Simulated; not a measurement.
# Lattice dynamics of C (Fd-3m, 2 atoms in the cell), part 2 of 2

Task: relax C (Fd-3m, 2 atoms in the cell), then find its harmonic phonons.

DFT PBE, scalar-relativistic, plane waves, PAW.

So far: The structure; Bringing the structure to rest. The relaxed cell has a = 3.571 Å (conventional setting).

## (3) Tight relaxation

Phonons need a cell at rest on their own settings, so the relaxation is repeated with tight tolerances on forces and stress on the k mesh and occupations of the first response run.

File input.yaml:

```yaml
crystal:
  lattice:
    - [0.0, 1.785713277, 1.785713277]
    - [1.785713277, 0.0, 1.785713277]
    - [1.785713277, 1.785713277, 0.0]
  atoms:
    - { symbol: C, position: [0.0, 0.0, 0.0] }
    - { symbol: C, position: [0.25, 0.25, 0.25] }
kpoints:
  mp_grid: { grid: [10, 10, 10] }
hamiltonian:
  xc: pbe
scf:
  occupations: { method: fixed }
output:
  forces: true
  stress: true
  eigenvalues: true
relax:
  adjacent_minimum: "off"
  f_tol: 0.001
  max_steps: 60
  cell: { stress_tol: 0.01 }
```

Started as:

```bash
$ dft run input.yaml --threads 4 --pin off --max-ram 7168MiB --backend cpu --events-out ev --progress --plain --runs-dir out
```

Numbers of over 12 decimals in the logs are rounded to 6 here.

The log of the run:

```text
[...]
Crystal: 2 atoms, lattice volume = 11.388 Å³
Basis set: ecut = 420 eV, 229 PW (Γ), exchange–correlation on 36×36×36 points (8 copies of the dense FFT grid, shifted against one another)
Bands: 8, of which v1, the nominal top of the filled ones, is band 4 counted from 1 (3 counted from 0)
Symmetry: 48 space group operations
[...]
k-points: 47 of 1000
[...]
P = ⅓ Tr σ = 0.0000 GPa (0.000 kbar)
--- Band table (eV; the first three rows and the last of 47) ---
[...]
--- Relaxed structure (3 steps of the walk, 3 accepted, 1 SCFs on fresh bases) ---
[...]
cell:  # Å, volume = 11.3896 Å³
    - [0, 1.785773, 1.785773]
    - [1.785773, 0, 1.785773]
    - [1.785773, 1.785773, 0]
  atoms:
    - { symbol: C, position: [0, 0, 0] }
    - { symbol: C, position: [0.250000, 0.250000, 0.250000] }
[key lines of the parts left out:]
SCF converged after 3 iterations
Free energy (F): -501.615613 eV
Fermi energy:    13.243903 eV
```

It took 0.36 s on 4 threads of AMD EPYC 9R45, shared host; peak memory 0.3 GiB; 0.92 s of CPU time.

Little changed from the start: no atom moved by 0.005 Å and no cell edge by 0.1 %.

Numbers from this step:

* pressure: 9.40e-6 GPa
* volume per atom: 5.695 Å³

The forces vanish by symmetry and the pressure is 0.000 GPa, within the tolerances set. The cell now holds 5.69 Å³/atom.

## (4) Linear response at the zone centre

The zone centre is the only wavevector solved here; it holds the modes that light can see, as far as symmetry allows. No field response is asked.

input.yaml, the sections that differ from step 3:

```yaml
crystal:
  lattice:
    - [0.0, 1.7857733055, 1.7857733055]
    - [1.7857733055, 0.0, 1.7857733055]
    - [1.7857733055, 1.7857733055, 0.0]
  atoms:
    - { symbol: C, position: [0.0, 0.0, 0.0] }
    - { symbol: C, position: [0.25, 0.25, 0.25] }
output:
  eigenvalues: true
phonons:
  method: dfpt
# kpoints, hamiltonian, scf: as in step 3
# relax: removed
```

The log of the run:

```text
zone centre: on kpoints.mp_grid the ground state, and the responses unless they are solved on pairs of k-points, stand on 102 of the mesh's 1000 k-points, reduced under 8 symmetry operations, with k and −k counted as one. Each operation leaves every solved displacement unchanged or reverses it
[...]
Crystal: 2 atoms, lattice volume = 11.390 Å³
Basis set: ecut = 420 eV, 229 PW (Γ), exchange–correlation on 40×40×40 points (8 copies of the dense FFT grid, shifted against one another)
Bands: 8, of which v1, the nominal top of the filled ones, is band 4 counted from 1 (3 counted from 0)
Symmetry: 48 space group operations
k-points: 102 of 1000 (irreducible under 8 space group operations, time reversal used)
[...]
SCF iter   1: F=—  HF=-501.615523 eV  |F-HF|=—  |Δ(HF+E_count)|=         —  Δρ=1.81e-3  dr2=1.13e-4  ethr=1.77e-3  ⟨swp⟩=3.9  Hψ=4856  notcnv=0  defer=158
[...]
SCF iter   6: F=-501.615613 eV  HF=-501.615613 eV  |F-HF|=3.18e-11  |Δ(HF+E_count)|=  9.20e-10  Δρ=1.05e-6  dr2=8.34e-11  ethr=1.25e-12  ⟨swp⟩=5.5  Hψ=4956  notcnv=0
SCF 1 converged in 6 iterations: F = -501.615613 eV  dr2 = 8.34e-11
[...]
DFPT response loops at Γ: preconditioner auto → none (the input reference at scf.mixing.eps_inf says where Resta's filter doesn't serve); β = 0.50; Broyden in place of MSR1
SCF converged after 6 iterations
Free energy (F): -501.615613 eV
[...]
Internal energy: -501.615613 eV  (E = F + TS)
E sigma→0 (E₀):  -501.615613 eV
Fermi energy:    13.243893 eV
[...]
--- Band table (eV; the first three rows and the last of 102) ---
[...]
--- Phonons (Γ-DFPT): 1 representative perturbation + reference, on 102 of 1000 k-points (Σ response iterations 3) ---
  k mesh reduced under 8 symmetry operations, with k and −k counted as one. Each operation leaves every solved displacement unchanged or reverses it
  ASR residual: 2.604e-4 → 0.000e0 eV/Å²; symmetrization residual: 3.553e-14 eV/Å²
  ASR residual per site (eV/Å²): 2.60e-4 2.60e-4
  Γ frequencies (cm⁻¹): 0.00 0.00 0.00 1289.98 1289.98 1289.98
  non-analytic LO–TO correction: not included (Born effective charges unavailable; polar crystals: no LO–TO splitting at Γ)
```

Elapsed: 0.42 s, on 4 threads; peak memory 0.34 GiB.

This step gave:

```
sum-rule residual before enforcement                    : 2.60e-4 eV/Å²
point group                                             : m-3m
highest optical mode at the zone centre (no LO-TO term) : 1290 cm⁻¹
lowest optical zone-centre mode                         : 1290 cm⁻¹
```

Patterns of degenerate modes are one choice out of their space. Modes at Γ:

| mode | frequency (cm⁻¹) | symmetry |
| --- | --- | --- |
| 1 | 0.0 | acoustic |
| 2 | 0.0 | acoustic |
| 3 | 0.0 | acoustic |
| 4 | 1290.0 | T2g |
| 5 | 1290.0 | T2g |
| 6 | 1290.0 | T2g |

Displacements in mode 4 (1290.0 cm⁻¹), the largest set to 1:
```
C1   0.00 -1.00  0.00
C2   0.00  1.00  0.00
```

Before it was imposed, the acoustic sum rule was missed by 2.6e-4 eV/Å². Small misses are needed for a sound result but don't prove that mesh and cutoff are converged. The lowest optical mode is real, 1290 cm⁻¹.

## (5) Results

| Item | Value |
| --- | --- |
| space group after relaxation (within 0.01 Å) | Fd-3m |
| volume per atom | 5.69 Å³ |
| gap on the k-mesh | 4.17 eV |
| highest optical mode at the zone centre (no LO-TO term) | 1290 cm⁻¹ |
| lowest optical zone-centre mode | 1290 cm⁻¹ |
| imaginary modes at Γ (the only wavevector solved) | none |

**Reading.** The structure is stable against zone-centre distortions, since no mode there is imaginary; other wavevectors were not solved, so zone-boundary instabilities are untested. The optical modes at Γ form one degenerate level at 1290 cm⁻¹. No dispersion was computed. These are harmonic frequencies at zero temperature: anharmonic shifts, linewidths and thermal expansion are left out.

Comparison with the measured values:

```
                                      quantity  measured        PBE, PAW
                        lattice constant a (Å)    3.5664  3.572 (+0.1 %)
Raman mode, first-order Raman line of … (cm⁻¹)    1332.6   1290 (-3.2 %)
```

Measured values from arxiv:cond-mat/0404156 (2004) and pmc:6915693 (2019).

How well it matches: The lattice constant a is off by +0.1 %: good agreement. The Raman mode is off by -3.2 %: fair agreement. The grades are ours: good and fair within 0.7 and 1.5 % for the lattice constant a and 3 and 7 % for the Raman mode. 1 further measured lines are left out: they lack a usable label, or no computed mode of their label or degeneracy could be paired (by label, or within 15 % without labels). Zero-point motion and thermal expansion (measured at up to 300 K) are not in the computed lattice constants and Raman mode.

[Logs are printed without paths, hosts, clocks, repeated set-up lines and the standing remarks that a program may print on its own settings, such as how far it seeks lower states.]

[Hosts, paths, dates, database ids (printed as entryN), source tags and the programs' standing remarks are cut or masked in the printed files.]
